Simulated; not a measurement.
# C_O in ScOF (P2_1/c), charge −2

How does the lattice of ScOF (P2_1/c) respond to C_O at charge −2, and which states lie at the filling edge? The model is a cell of 48 host atoms with 1 O taken out and 1 C put in.

Calculated with an electronic-structure code; plane-wave PAW DFT, r2SCAN; relaxation and single points of a defect supercell at fixed charge in a uniform background.

## (1) Starting point

The cell holds 48 atoms: 16 Sc, 15 O, 1 C and 16 F. Its edges and angles: a = 9.479 Å, b = 8.448 Å, c = 9.479 Å, α = 109.8°, β = 114.3°, γ = 108.8°. It derives from ScOF (space group P2_1/c). Nearest the centre at fractional (0.633, 0.528, 0.649): C32 at 0.00 Å, Sc16 at 2.07 Å, Sc1 at 2.09 Å, Sc12 at 2.09 Å, Sc7 at 2.14 Å, F43 at 2.56 Å, O23 at 2.57 Å, O20 at 2.62 Å. The cell carries charge −2.

Known beforehand: the electronic dielectric constant, principal values (3.32, 3.97, 4.06), and the static one, principal values (9.40, 15.18, 16.21), computed on the host (DFPT, PBEsol).

The cell's shortest repeat is 8.4 Å.

## (2) Relaxation, r2SCAN

Each atom starts 0.08 Å or so off its site in a random direction. Forces are taken at the zone centre alone. The cell holds 2 electrons more than the neutral one, with a uniform background that keeps it neutral on the whole.

Input file qm2.relax/input.yaml:

```yaml
crystal:
  lattice:
    - [-6.06406847, 5.14493176, 5.15802668]
    - [4.27418269, -5.14493176, 5.16083909]
    - [6.06406847, 5.14493176, -5.15802668]
  atoms:
    - { symbol: Sc, position: [0.38010916, 0.48977511, 0.58218967] }
    - { symbol: Sc, position: [0.38010916, 0.98977511, 0.08218967] }
    - { symbol: Sc, position: [0.88010916, 0.48977511, 0.08218967] }
    - { symbol: Sc, position: [0.88010916, 0.98977511, 0.58218967] }
    - { symbol: Sc, position: [0.09241456, 0.26022489, 0.14033405] }
    - { symbol: Sc, position: [0.09241456, 0.76022489, 0.64033405] }
    - { symbol: Sc, position: [0.59241456, 0.26022489, 0.64033405] }
    - { symbol: Sc, position: [0.59241456, 0.76022489, 0.14033405] }
    - { symbol: Sc, position: [0.11989084, 0.01022489, 0.41781033] }
    - { symbol: Sc, position: [0.11989084, 0.51022489, 0.91781033] }
    - { symbol: Sc, position: [0.61989084, 0.01022489, 0.91781033] }
    - { symbol: Sc, position: [0.61989084, 0.51022489, 0.41781033] }
    - { symbol: Sc, position: [0.40758544, 0.23977511, 0.85966595] }
    - { symbol: Sc, position: [0.40758544, 0.73977511, 0.35966595] }
    - { symbol: Sc, position: [0.90758544, 0.23977511, 0.35966595] }
    - { symbol: Sc, position: [0.90758544, 0.73977511, 0.85966595] }
    - { symbol: O, position: [0.37926122, 0.27820185, 0.64515128] }
    - { symbol: O, position: [0.37926122, 0.77820185, 0.14515128] }
    - { symbol: O, position: [0.87926122, 0.27820185, 0.14515128] }
    - { symbol: O, position: [0.87926122, 0.77820185, 0.64515128] }
    - { symbol: O, position: [0.36694944, 0.47179815, 0.35105937] }
    - { symbol: O, position: [0.36694944, 0.97179815, 0.85105937] }
    - { symbol: O, position: [0.86694944, 0.47179815, 0.85105937] }
    - { symbol: O, position: [0.86694944, 0.97179815, 0.35105937] }
    - { symbol: O, position: [0.12073878, 0.22179815, 0.35484872] }
    - { symbol: O, position: [0.12073878, 0.72179815, 0.85484872] }
    - { symbol: O, position: [0.62073878, 0.22179815, 0.85484872] }
    - { symbol: O, position: [0.62073878, 0.72179815, 0.35484872] }
    - { symbol: O, position: [0.13305056, 0.02820185, 0.64894063] }
    - { symbol: O, position: [0.13305056, 0.52820185, 0.14894063] }
    - { symbol: O, position: [0.63305056, 0.02820185, 0.14894063] }
    - { symbol: O, position: [0.63305056, 0.52820185, 0.64894063] }
    - { symbol: F, position: [0.49334763, 0.30089879, 0.13486309] }
    - { symbol: F, position: [0.49334763, 0.80089879, 0.63486309] }
    - { symbol: F, position: [0.99334763, 0.30089879, 0.63486309] }
    - { symbol: F, position: [0.99334763, 0.80089879, 0.13486309] }
    - { symbol: F, position: [0.3339643, 0.44910121, 0.94244884] }
    - { symbol: F, position: [0.3339643, 0.94910121, 0.44244884] }
    - { symbol: F, position: [0.8339643, 0.44910121, 0.44244884] }
    - { symbol: F, position: [0.8339643, 0.94910121, 0.94244884] }
    - { symbol: F, position: [0.00665237, 0.19910121, 0.86513691] }
    - { symbol: F, position: [0.00665237, 0.69910121, 0.36513691] }
    - { symbol: F, position: [0.50665237, 0.19910121, 0.36513691] }
    - { symbol: F, position: [0.50665237, 0.69910121, 0.86513691] }
    - { symbol: F, position: [0.1660357, 0.05089879, 0.05755116] }
    - { symbol: F, position: [0.1660357, 0.55089879, 0.55755116] }
    - { symbol: F, position: [0.6660357, 0.05089879, 0.55755116] }
    - { symbol: F, position: [0.6660357, 0.55089879, 0.05755116] }
  supercell: [1, 1, 1]
  defects: [{ substitution: { at: 31, symbol: C } }]
total_charge: -2
basis:
  ecutwfc: 500
  xc_grid: 2
hamiltonian:
  xc: r2scan
kpoints:
  mp_grid: { grid: [1, 1, 1] }
scf:
  occupations: { method: fixed }
  max_iter: 100
output:
  forces: true
  charged_corrections:
    epsilon: [[3.33, 0.0, -0.09], [0.0, 4.06, 0.0], [-0.09, 0.0, 3.96]]
    static_epsilon: [[9.5, 0.0, -0.75], [0.0, 16.21, 0.0], [-0.75, 0.0, 15.08]]
relax:
  f_tol: 0.02
  max_steps: 80
  random_displacement: { amplitude: 0.08, seed: 2767 }
checkpoint:
  write: "../qm2.relax.run"
  compress: false
  write_wavefunctions: true
  write_every: 100000
```

Started as:

```bash
dft run input.yaml --threads 4 --pin off --max-ram 6594MiB --backend cpu --events-out ev --progress --plain --runs-dir out
```

Numbers of over 12 decimals in the logs are rounded to 6 here.

Log:

```text
[... repeated set-up lines and file paths are left out, and long positions are rounded to six places ...]
Engine: dft, aarch64-unknown-linux-gnu
Pseudopotentials: kind: paw
Pseudopotential: Sc, paw, valence charge 11, recommended cutoff 500 eV (meta_gga), Sc.paw
Pseudopotential: O, paw, valence charge 6, recommended cutoff 500 eV (meta_gga), O.paw
Pseudopotential: C, paw, valence charge 4, recommended cutoff 500 eV (meta_gga), C.paw
Pseudopotential: F, paw, valence charge 7, recommended cutoff 500 eV (meta_gga), F.paw
Functional definition: r2SCAN
  parameter k0 = 0.174
  parameter k1 = 0.065
  parameter a1 = 4.9479
  exchange = r2scan_x(k0 = k0, k1 = k1, a1 = a1)
  correlation = r2scan_c
Crystal: 48 atoms, lattice volume = 548.882 Å³
Basis set: ecut = 500 eV, 13947 PW (Γ), exchange–correlation on 144×128×144 points (8 copies of the dense FFT grid, shifted against one another)
Bands: 240, of which v1, the nominal top of the filled ones, is band 192 counted from 1 (191 counted from 0)
Symmetry: 1 space group operations
k-points: 1
Non-local potential: Sc, projectors of the file, l = 0: 3, l = 1: 2, l = 2: 3, l = 3: 1
Non-local potential: O, projectors of the file, l = 0: 2, l = 1: 2, l = 2: 1
Non-local potential: C, projectors of the file, l = 0: 2, l = 1: 2, l = 2: 1
Non-local potential: F, projectors of the file, l = 0: 2, l = 1: 2, l = 2: 1
PAW form: soft (Blöchl's): semilocal exchange-correlation on the pseudo side does not see the compensation charge
PAW frozen core: Sc, regenerated for the run's functional (the file was generated under x = pbe(κ = 0.804, μ = 0.219515), c = pbe(β = 0.066725))
PAW frozen core: O, regenerated for the run's functional (the file was generated under x = pbe(κ = 0.804, μ = 0.219515), c = pbe(β = 0.066725))
PAW frozen core: C, regenerated for the run's functional (the file was generated under x = pbe(κ = 0.804, μ = 0.219515), c = pbe(β = 0.066725))
PAW frozen core: F, regenerated for the run's functional (the file was generated under x = pbe(κ = 0.804, μ = 0.219515), c = pbe(β = 0.066725))
PAW one-centre angular grid: Sc, 590 points (default); XC on 160 Gauss nodes
PAW one-centre angular grid: O, 302 points (default); XC on 160 Gauss nodes
PAW one-centre angular grid: C, 302 points (default); XC on 239 of its mesh's 2573 points in the sphere
PAW one-centre angular grid: F, 302 points (default); XC on 160 Gauss nodes
Initial density: superposition of atomic densities (neutral atoms scaled as one to the charged cell's electrons: chi_scale 0, normalization atom), corrected by the library's trained network
Initial wavefunctions: pseudopotential atomic-orbital guess
Functional: x = r2scan, c = r2scan; τ floored in thin density (d = 2e-4 eV/Å³)
SCF iter   1: F=—  HF=-56064.482264 eV  |F-HF|=—  |Δ(HF+E_count)|=         —  Δρ=2.24e-2  dr2=5.87e0  dr2_τ=2.29e0  ethr=1.77e-3  ⟨swp⟩=4.0  Hψ=662  notcnv=0  defer=45
preconditioner: auto → Resta (q_TF=auto, 2.571 Å⁻¹)  ε∞=3.5  [insulator: Δε(μ)=3.320 eV  Ē_g=18.859 eV  n_scr=158 (ndim 8)  ℏωp=29.7 eV  f_vac=0.063  ε∞_Penn≈3.5]
SCF iter   2: F=—  HF=-56064.587712 eV  |F-HF|=—  |Δ(HF+E_count)|=   1.05e-1  Δρ=9.90e-3  dr2=5.12e-1  dr2_τ=1.33e-1  ethr=1.53e-3  ⟨swp⟩=3.0  Hψ=363  notcnv=0  defer=40
SCF iter   3: F=—  HF=-56064.517892 eV  |F-HF|=—  |Δ(HF+E_count)|=   6.98e-2  Δρ=4.23e-3  dr2=1.03e-1  dr2_τ=6.49e-3  ethr=1.33e-4  ⟨swp⟩=3.0  Hψ=356  notcnv=0  defer=46
SCF iter   4: F=—  HF=-56064.512805 eV  |F-HF|=—  |Δ(HF+E_count)|=   5.09e-3  Δρ=1.46e-3  dr2=1.03e-2  dr2_τ=1.10e-3  ethr=2.70e-5  ⟨swp⟩=3.0  Hψ=385  notcnv=0  defer=46
SCF iter   5: F=—  HF=-56064.513633 eV  |F-HF|=—  |Δ(HF+E_count)|=   8.28e-4  Δρ=6.01e-4  dr2=2.18e-3  dr2_τ=2.93e-4  ethr=2.68e-6  ⟨swp⟩=2.0  Hψ=438  notcnv=0  defer=46
SCF iter   6: F=—  HF=-56064.514205 eV  |F-HF|=—  |Δ(HF+E_count)|=   5.72e-4  Δρ=1.80e-4  dr2=1.65e-4  dr2_τ=1.71e-5  ethr=5.68e-7  ⟨swp⟩=2.0  Hψ=340  notcnv=0  defer=46
SCF iter   7: F=—  HF=-56064.514260 eV  |F-HF|=—  |Δ(HF+E_count)|=   5.52e-5  Δρ=9.75e-5  dr2=5.20e-5  dr2_τ=6.41e-6  ethr=4.29e-8  ⟨swp⟩=3.0  Hψ=322  notcnv=0  defer=46
SCF iter   8: F=-56064.514257 eV  HF=-56064.514257 eV  |F-HF|=5.34e-7  |Δ(HF+E_count)|=   2.95e-6  Δρ=2.17e-5  dr2=3.13e-6  dr2_τ=2.02e-7  ethr=2.60e-9  ⟨swp⟩=3.0  Hψ=792  notcnv=0
SCF 1 converged in 8 iterations: F = -56064.514257 eV  dr2 = 3.13e-6
  greatest PAW one-centre occupation: 1.001 electrons in one spin orbital (limit 2), on the Sc atom at site 0 (counted from 0), in its partial waves of l = 1
relax step   1: F+E_penalty+E_count = -56064.51425654 eV  Δ(F+E_penalty+E_count) = +0.000e0 eV  max|allowed force component| = 3.239e0 eV/Å  Δτ_max = 0.0000 Å  (8 SCF iters, dr2 threshold 1.00e-5 eV, accepted)
[... the SCF cycles and remarks between the steps are left out from here to the last step ...]
relax step   2: F+E_penalty+E_count = -56066.76546362 eV  Δ(F+E_penalty+E_count) = -2.251e0 eV  max|allowed force component| = 7.886e-1 eV/Å  Δτ_max = 0.1626 Å  (7 SCF iters, dr2 threshold 1.00e-4 eV, accepted)
relax step   3: F+E_penalty+E_count = -56067.26515737 eV  Δ(F+E_penalty+E_count) = -4.997e-1 eV  max|allowed force component| = 3.185e-1 eV/Å  Δτ_max = 0.0912 Å  (6 SCF iters, dr2 threshold 3.89e-5 eV, accepted)
relax step   4: F+E_penalty+E_count = -56067.29433006 eV  Δ(F+E_penalty+E_count) = -2.917e-2 eV  max|allowed force component| = 1.568e-1 eV/Å  Δτ_max = 0.0242 Å  (6 SCF iters, dr2 threshold 6.34e-6 eV, accepted)
relax step   5: F+E_penalty+E_count = -56067.30079134 eV  Δ(F+E_penalty+E_count) = -6.461e-3 eV  max|allowed force component| = 3.723e-2 eV/Å  Δτ_max = 0.0574 Å  (7 SCF iters, dr2 threshold 4.01e-6 eV, accepted)
SCF iter   1: F=—  HF=-56067.248411 eV  |F-HF|=—  |Δ(HF+E_count)|=         —  Δρ=3.07e-3  dr2=1.89e-2  dr2_τ=4.47e-1  ethr=5.14e-5  ⟨swp⟩=4.0  Hψ=458  notcnv=0  defer=45
SCF iter   2: F=—  HF=-56067.303797 eV  |F-HF|=—  |Δ(HF+E_count)|=   5.54e-2  Δρ=1.03e-3  dr2=2.05e-3  dr2_τ=4.54e-4  ethr=4.93e-6  ⟨swp⟩=2.0  Hψ=386  notcnv=0  defer=46
SCF iter   3: F=—  HF=-56067.303649 eV  |F-HF|=—  |Δ(HF+E_count)|=   1.49e-4  Δρ=2.93e-4  dr2=1.66e-4  dr2_τ=4.01e-5  ethr=5.34e-7  ⟨swp⟩=2.0  Hψ=327  notcnv=0  defer=46
SCF iter   4: F=—  HF=-56067.303692 eV  |F-HF|=—  |Δ(HF+E_count)|=   4.38e-5  Δρ=1.00e-4  dr2=1.44e-5  dr2_τ=5.03e-6  ethr=4.33e-8  ⟨swp⟩=2.0  Hψ=316  notcnv=0  defer=41
SCF iter   5: F=—  HF=-56067.304378 eV  |F-HF|=—  |Δ(HF+E_count)|=   6.86e-4  Δρ=2.52e-5  dr2=1.46e-6  dr2_τ=2.51e-7  ethr=3.76e-9  ⟨swp⟩=2.0  Hψ=327  notcnv=0  defer=41
SCF iter   6: F=—  HF=-56067.304378 eV  |F-HF|=—  |Δ(HF+E_count)|=   4.03e-8  Δρ=7.73e-6  dr2=2.49e-7  dr2_τ=3.40e-8  ethr=3.80e-10  ⟨swp⟩=2.0  Hψ=327  notcnv=0  defer=41
SCF iter   7: F=-56067.304378 eV  HF=-56067.304378 eV  |F-HF|=1.32e-9  |Δ(HF+E_count)|=   2.45e-8  Δρ=1.96e-6  dr2=1.92e-8  dr2_τ=3.23e-9  ethr=2.60e-11  ⟨swp⟩=4.0  Hψ=652  notcnv=0
SCF 6 converged in 7 iterations: F = -56067.304378 eV  dr2 = 1.92e-8
relax step   6: F+E_penalty+E_count = -56067.30437825 eV  Δ(F+E_penalty+E_count) = -3.587e-3 eV  max|allowed force component| = 1.028e-2 eV/Å  Δτ_max = 0.0240 Å  (7 SCF iters, accepted)
NSCF: frozen V_eff on 1 k-points
the band table was solved once a step of the walk had ended and its energy, with any forces and stress, was formed, with the checks that follow a solve (1031 applications of the Hamiltonian). They found nothing against the state; [...]
iter 1 solved again at ethr=5.13e-12 eV; its pass at ethr=3.10e-3 eV (dr2=1.97e-8 eV) is discarded
SCF iter   1: F=—  HF=-56067.304378 eV  |F-HF|=—  |Δ(HF+E_count)|=         —  Δρ=1.96e-6  dr2=1.92e-8  dr2_τ=3.22e-9  ethr=5.13e-12  ⟨swp⟩=1.0  Hψ=666  notcnv=0
SCF iter   2: F=-56067.304378 eV  HF=-56067.304378 eV  |F-HF|=2.02e-9  |Δ(HF+E_count)|=   2.60e-9  Δρ=1.01e-6  dr2=5.61e-9  dr2_τ=6.46e-10  ethr=5.00e-12  ⟨swp⟩=4.0  Hψ=552  notcnv=0
SCF 7 converged in 2 iterations: F = -56067.304378 eV  dr2 = 5.61e-9
NSCF: frozen V_eff on 1 k-points
the band table was solved once a step of the walk had ended and its energy, with any forces and stress, was formed, with the checks that follow a solve (743 applications of the Hamiltonian). They found nothing against the state; [...]
SCF converged after 2 iterations
Free energy (F): -56067.304378 eV
Harris-Foulkes:  -56067.304378 eV  (|F-HF|=2.02e-9)
Internal energy: -56067.304378 eV  (E = F + TS)
E sigma→0 (E₀):  -56067.304378 eV
Fermi energy:    9.472812 eV
--- Per-component energies (eV) ---
  E_band       = -3171.710204
  E_kinetic    = 10355.458077
  E_local      = -26157.208044  (includes V_loc(G=0)·N_el)
  E_nonlocal   = 3151.216686
  E_hartree    = 9277.094793
  E_xc         = -4092.467068
  E_vxc        = -5878.316505  (∫ρ·V_xc dr)
  E_paw        = -21162.028281  (= ΣΔE_a)
  E_vpaw       = -3591.892017  (= ΣTr[D̂ρ^β])
  E_aug_tail   = 0.032066  (compensation charges beyond the density's cutoff)
  E_vtau       = 394.809035  (kinetic-family band-sum trace: ∫τ·v_τ [+ j·A + Jᵃ·Aᵃ] dr)
  E_ewald      = -27434.580586
  E_core_change = -4.822022  (= ΣΔE_core)
  E_smearing   = -0.000000  (= −TS)
  E_closure    = 0.000000  (closes the sum)
  E_deformation_potential = -35.301262  (in the stress; not in F)
  Σ components = -56067.304378   (vs F -56067.304378, Δ=0.00e0)
--- Forces (eV/Å), atoms counted from 1 ---
  atom   1  Sc     0.00152759    -0.00621321    -0.00371622
  atom   2  Sc     0.00123030     0.00097091     0.00209624
  [... 4 atoms left out ...]
  atom   7  Sc     0.00203576     0.00035883    -0.00701731
  [... 4 atoms left out ...]
  atom  12  Sc     0.00093871    -0.00239761     0.00416991
  [... 3 atoms left out ...]
  atom  16  Sc    -0.00080009    -0.00184275    -0.00273196
  atom  17  O     -0.00167524     0.00400759     0.00472125
  [... 2 atoms left out ...]
  atom  20  O      0.00209300    -0.00149820    -0.00293174
  atom  21  O     -0.00226350    -0.00109151     0.00158762
  [... 1 atom left out ...]
  atom  23  O      0.00184150     0.00067401     0.00101518
  [... 8 atoms left out ...]
  atom  32  C      0.00900434     0.01025673     0.00307112
  [... 10 atoms left out ...]
  atom  43  F     -0.00376128    -0.00357389    -0.00156860
  [... 5 atoms left out ...]
  max |Σ_I F_I| component: 1.19e-3 eV/Å
--- Charged-cell corrections in eV (Makov–Payne, q = -2.000 e, ε = [[9.500, 0.000, -0.750], [0.000, 16.210, 0.000], [-0.750, 0.000, 15.080]]) ---
  F (periodic)     = -56067.304378  (uncorrected; the corrections below are reported, never added to it)
  E_corr1          = +0.765647  (monopole, q²α_M/2ε̄L, of the cell on which ε is isotropic)
  F Makov-Payne    = -56066.538732  (F + E_corr1; no measured alignment; for a localised charge, not one spread in a band: unchecked)
  no potential alignment in this run, which stands beside a crystal: run the host's input off dft write-host-input, and read the two finished runs by dft place-levels (neither reads a slab, a wire or a sheet, whose cell leaves a vacuum)
--- Band table (eV) ---
  k-point 0: bands = ["-42.1810", "-42.1587", "-42.1502", "-42.0866", [... 232 left out ...] "14.2575", "14.2798", "14.3175", "14.3696"]
--- Relaxed structure (6 steps of the walk, 6 accepted, 0 SCFs on fresh bases) ---
  F+E_penalty+E_count = -56067.30437825 eV   max|allowed force component| = 1.028e-2 eV/Å
  atoms:
    - { symbol: Sc, position: [0.387190, 0.492052, 0.586366] }
    - { symbol: Sc, position: [0.376600, 0.986651, 0.076831] }
    [... 4 atoms left out ...]
    - { symbol: Sc, position: [0.590740, 0.266127, 0.637694] }
    [... 4 atoms left out ...]
    - { symbol: Sc, position: [0.619429, 0.506820, 0.424019] }
    [... 3 atoms left out ...]
    - { symbol: Sc, position: [0.900519, 0.734651, 0.855329] }
    - { symbol: O, position: [0.367172, 0.269975, 0.644326] }
    [... 2 atoms left out ...]
    - { symbol: O, position: [0.885276, 0.783055, 0.644071] }
    - { symbol: O, position: [0.360597, 0.472738, 0.343053] }
    [... 1 atom left out ...]
    - { symbol: O, position: [0.873662, 0.463648, 0.855429] }
    [... 8 atoms left out ...]
    - { symbol: C, position: [0.631875, 0.527239, 0.651028] }
    [... 10 atoms left out ...]
    - { symbol: F, position: [0.510280, 0.185601, 0.355916] }
    [... 5 atoms left out ...]
```

It took 38 s on 4 threads of Arm Neoverse V2, shared host; peak memory 1 GiB; 2.4 min of CPU time.

The steps of the relaxation:

```
step  energy less that of the first step (eV)  largest force component (eV/Å)
   1                                   0.0000                          3.2387
   2                                  -2.2512                          0.7886
   3                                  -2.7509                          0.3185
   4                                  -2.7801                          0.1568
   5                                  -2.7865                          0.0372
   6                                  -2.7901                          0.0103
```

The atoms that moved most (Å, from the sites as typed, ahead of the random displacement, the mean shift of all atoms taken out):

```
atom      dx      dy      dz  length
 F43  -0.136   0.050   0.001   0.145
 O23  -0.050   0.109  -0.026   0.122
 F34   0.075  -0.089  -0.022   0.118
 O17   0.032  -0.014  -0.096   0.103
 F44   0.076  -0.040  -0.034   0.092
Sc12   0.025   0.057  -0.048   0.078
 O21  -0.007  -0.069   0.018   0.072
 O20  -0.023   0.010   0.066   0.071
```

The largest force component ends at 0.0103 eV/Å, within the tolerance of 0.02 eV/Å. The energy fell by 2.79 eV, counted from the randomly displaced start.

Neighbours of C32 at the end:

```
atom  distance (Å)
Sc16         2.020
 Sc1         2.027
Sc12         2.049
 Sc7         2.062
 O23         2.673
 F43         2.686
 O17         2.700
 O20         2.707
 O21         2.740
```

(Part 1 of 2 ends here.)

[Logs are printed without paths, hosts, clocks, repeated set-up lines and the standing remarks that a program may print on its own settings, such as how far it seeks lower states.]

[Hosts, paths, dates, database ids (printed as entryN), source tags and the programs' standing remarks are cut or masked in the printed files.]

[A defect's name tells the site on which it was built; relaxed atoms can leave that site.]

[For some hosts the program warned that the k-mesh of the response run may be too coarse for force constants and the static dielectric constant; such warnings are not shown here.]
